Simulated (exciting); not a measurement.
**Core excitons at the F K edge of BiF3**

Wanted: the near-edge spectrum and the bound core excitons at the F K edge of BiF3.

Program: exciting sodium. Level of theory: X-ray absorption, core-level Bethe-Salpeter equation, exchange and statically screened direct term, Tamm-Dancoff, all-electron LAPW+lo LDA. Results are calculated unless marked as measured.

## Step 1: The starting structure

Symmetry: Fm-3m, No. 225, cubic system. The conventional cell has a = 5.783 Å, b = 5.783 Å, c = 5.783 Å, α = 90.00°, β = 90.00°, γ = 90.00°. Nearest to Bi lie 8 F at 2.50 Å. Nearest to F lie 4 F at 2.50 Å and 4 Bi at 2.50 Å. Nearest to F lie 8 F at 2.50 Å. Farther neighbours and most contacts between anions are not listed.

Structure file:

```xyz
4
Lattice="0.0000 2.8916 2.8916 2.8916 0.0000 2.8916 2.8916 2.8916 0.0000" Properties=species:S:1:pos:R:3 pbc="T T T"
Bi    0.0000    0.0000    0.0000
F     4.3374    4.3374    4.3374
F     1.4458    1.4458    1.4458
F     2.8916    2.8916    2.8916
```

Differences between curves are given as r.m.s. difference over r.m.s. height.

## Step 2: The self-consistent potential

The species files are the program's own, with muffin-tin radii set in the input.

File input.xml:

```
<input>
  <title>BiF3</title>
  <structure speciespath="." autormt="false" epslat="1.0e-5">
    <crystal>
      <basevect>0.0000000000 5.4643320610 5.4643320610</basevect>
      <basevect>5.4643320610 0.0000000000 5.4643320610</basevect>
      <basevect>5.4643320610 5.4643320610 0.0000000000</basevect>
    </crystal>
    <species speciesfile="Bi.xml" rmt="2.295">
      <atom coord="0.0000000000 0.0000000000 0.0000000000"/>
    </species>
    <species speciesfile="F.xml" rmt="2.295">
      <atom coord="0.7500000000 0.7500000000 0.7500000000"/>
      <atom coord="0.2500000000 0.2500000000 0.2500000000"/>
      <atom coord="0.5000000000 0.5000000000 0.5000000000"/>
    </species>
  </structure>
  <groundstate do="fromscratch" xctype="LDA_PW" ngridk="4 4 4" rgkmax="7" gmaxvr="14" nempty="8" swidth="0.001" maxscl="100" epsengy="1e-5"/>
</input>
```

Launch:

```
$ OMP_NUM_THREADS=1 mpirun -n 2 exciting
```

Log:

```text
EXCITING SODIUM started
********************************************************************************
* Ground-state run starting from atomic densities                              *
********************************************************************************
+ Starting initialization                                                      +
 Lattice vectors (cartesian) :
      0.0000000000      5.4643320610      5.4643320610
      5.4643320610      0.0000000000      5.4643320610
      5.4643320610      5.4643320610      0.0000000000
 Reciprocal lattice vectors (cartesian) :
     -0.5749271125      0.5749271125      0.5749271125
      0.5749271125     -0.5749271125      0.5749271125
      0.5749271125      0.5749271125     -0.5749271125
 Unit cell volume                           :     326.3181609797
 Brillouin zone volume                      :       0.7601483555
 Species :    1 (Bi)
     parameters loaded from                 :    Bi.xml
     name                                   :    bismuth
     nuclear charge                         :     -83.00000000
     electronic charge                      :      83.00000000
     atomic mass                            :  380947.92830000
     muffin-tin radius                      :       2.29500000
     # of radial points in muffin-tin       :     600
     atomic positions (lattice) :
       1 :   0.00000000  0.00000000  0.00000000
 Species :    2 (F)
     parameters loaded from                 :    F.xml
     name                                   :    fluorine
     nuclear charge                         :      -9.00000000
     electronic charge                      :       9.00000000
     atomic mass                            :   34631.97043000
     muffin-tin radius                      :       2.29500000
     # of radial points in muffin-tin       :     250
     atomic positions (lattice) :
       1 :   0.75000000  0.75000000  0.75000000
       2 :   0.25000000  0.25000000  0.25000000
       3 :   0.50000000  0.50000000  0.50000000
 Total number of atoms per unit cell        :       4
 Spin treatment                             :    spin-unpolarised
 Number of Bravais lattice symmetries       :      48
 Number of crystal symmetries               :      48
 k-point grid                               :       4    4    4
 Total number of k-points                   :       8
 k-point set is reduced with crystal symmetries
 R^MT_min * |G+k|_max (rgkmax)              :       7.00000000
 Species with R^MT_min                      :       1 (Bi)
 Maximum |G+k| for APW functions            :       3.05010893
 Maximum |G| for potential and density      :      14.00000000
 G-vector grid sizes                        :      36    36    36
 Total number of G-vectors                  :   15089
 Maximum angular momentum used for
     APW functions                          :       8
     computing H and O matrix elements      :       8
     potential and density                  :       8
     inner part of muffin-tin               :       2
 Total nuclear charge                       :    -110.00000000
 Total electronic charge                    :     110.00000000
 Total core charge                          :      74.00000000
 Total valence charge                       :      36.00000000
 Number of empty states                     :       8
 Total number of valence states             :      27
 Maximum Hamiltonian size                   :     198
 Maximum number of plane-waves              :     169
 Total number of local-orbitals             :      29
 Exchange-correlation type                  :       3
     Perdew-Wang, Phys. Rev. B 45, 13244 (1992)
 Smearing scheme                            :    Gaussian
 Smearing width                             :       0.00100000
 Using multisecant Broyden potential mixing
+ Ending initialization                                                        +
********************************************************************************
* Groundstate module started                                                   *
********************************************************************************
 Output level for this task is set to normal
+ Self-consistent loop started                                                 +
 Density and potential initialised from atomic data
+ SCF iteration number :    1                                                  +
 Total energy                               :    -21853.90653544
 _______________________________________________________________
 Fermi energy                               :         0.13860666
 Kinetic energy                             :     25537.41030011
 Coulomb energy                             :    -46974.14977269
 Exchange energy                            :      -406.44374619
 Correlation energy                         :       -10.72331666
 DOS at Fermi energy (states/Ha/cell)       :         0.00000000
 Electron charges :
     core                                   :        74.00000000
     core leakage                           :         0.00836728
     valence                                :        36.00000000
     interstitial                           :         1.96862769
     charge in muffin-tin spheres :
                  atom     1    Bi          :        79.19818943
                  atom     2     F          :         9.60840012
                  atom     3     F          :         9.60840012
                  atom     4     F          :         9.61638264
     total charge in muffin-tins            :       108.03137231
     total charge                           :       110.00000000
 Estimated fundamental gap                  :         0.24553368
        valence-band maximum at    8      0.7500  0.5000  0.2500
     conduction-band minimum at    4      0.2500  0.2500  0.0000
[... further iterations ...]
| Convergence targets achieved. Performing final SCF iteration                 +
 Total energy                               :    -21868.17971655
 _______________________________________________________________
 Fermi energy                               :         0.14826268
 Kinetic energy                             :     25521.65273760
 Coulomb energy                             :    -46973.24079454
 Exchange energy                            :      -405.89125858
 Correlation energy                         :       -10.70040102
 DOS at Fermi energy (states/Ha/cell)       :         0.00000000
 Electron charges :
     core                                   :        74.00000000
     core leakage                           :         0.00809722
     valence                                :        36.00000000
     interstitial                           :         2.30554084
     charge in muffin-tin spheres :
                  atom     1    Bi          :        79.47587261
                  atom     2     F          :         9.43084777
                  atom     3     F          :         9.43084777
                  atom     4     F          :         9.35689101
     total charge in muffin-tins            :       107.69445916
     total charge                           :       110.00000000
 Estimated fundamental gap                  :         0.14258183
        valence-band maximum at    8      0.7500  0.5000  0.2500
     conduction-band minimum at    4      0.2500  0.2500  0.0000
+ Self-consistent loop stopped                                                 +
 STATE.OUT is written
********************************************************************************
* Groundstate module stopped                                                   *
********************************************************************************
 Total time spent (seconds)                 :        24.66
- CAUTION! Warnings have been written in file WARNING.OUT !                    -
| EXCITING SODIUM stopped                                                      =
```

The job ended after 26 s (2 MPI ranks of Arm Neoverse V1, shared host).

The warnings file holds hints only, no warning.

The mesh shows a gap of 3.88 eV. Core levels (Dirac, from the valence top):

```
atom  level  energy (eV)
   F  1s1/2       -648.5
```

## Step 3: A richer basis for the empty states

Each species file gets more local orbitals, built from u and its energy derivative at 0.15 Ha and u at 0.9 Ha.

input.xml is that of step 2.

File SPECIES.xml, added lines:

```
<lo l="L">  <!-- L = 0, 1, 2, and 3 from Cs on -->
  <wf matchingOrder="0" trialEnergy="0.1500" searchE="false"/>
  <wf matchingOrder="1" trialEnergy="0.1500" searchE="false"/>
  <wf matchingOrder="0" trialEnergy="0.9000" searchE="false"/>
</lo>
```

Launch:

```
$ OMP_NUM_THREADS=1 mpirun -n 2 exciting
```

Log:

```text
EXCITING SODIUM started
********************************************************************************
* Ground-state run starting from atomic densities                              *
********************************************************************************
+ Starting initialization                                                      +
[... lattice and species ...]
 Spin treatment                             :    spin-unpolarised
 Number of Bravais lattice symmetries       :      48
[...]
+ Self-consistent loop stopped                                                 +
 STATE.OUT is written
********************************************************************************
* Groundstate module stopped                                                   *
********************************************************************************
 Total time spent (seconds)                 :        26.74
- CAUTION! Warnings have been written in file WARNING.OUT !                    -
| EXCITING SODIUM stopped                                                      =
[key lines of the parts left out:]
Total energy                               :    -21868.18281719
Fermi energy                               :         0.14932931
```

It took 28 s on 2 MPI ranks.

Against the first ground state the total energy moves by -21 meV an atom and the gap by -0.01 eV.

(Part 1 of 2 ends here.)

[Banner, clock and machine lines of the logs are left out without a mark of their own.]

[Logs are printed without paths, hosts, clocks, repeated set-up lines and the standing remarks that a program may print on its own settings, such as how far it seeks lower states.]

[Hosts, paths, dates, database ids (printed as entryN), source tags and the programs' standing remarks are cut or masked in the printed files.]
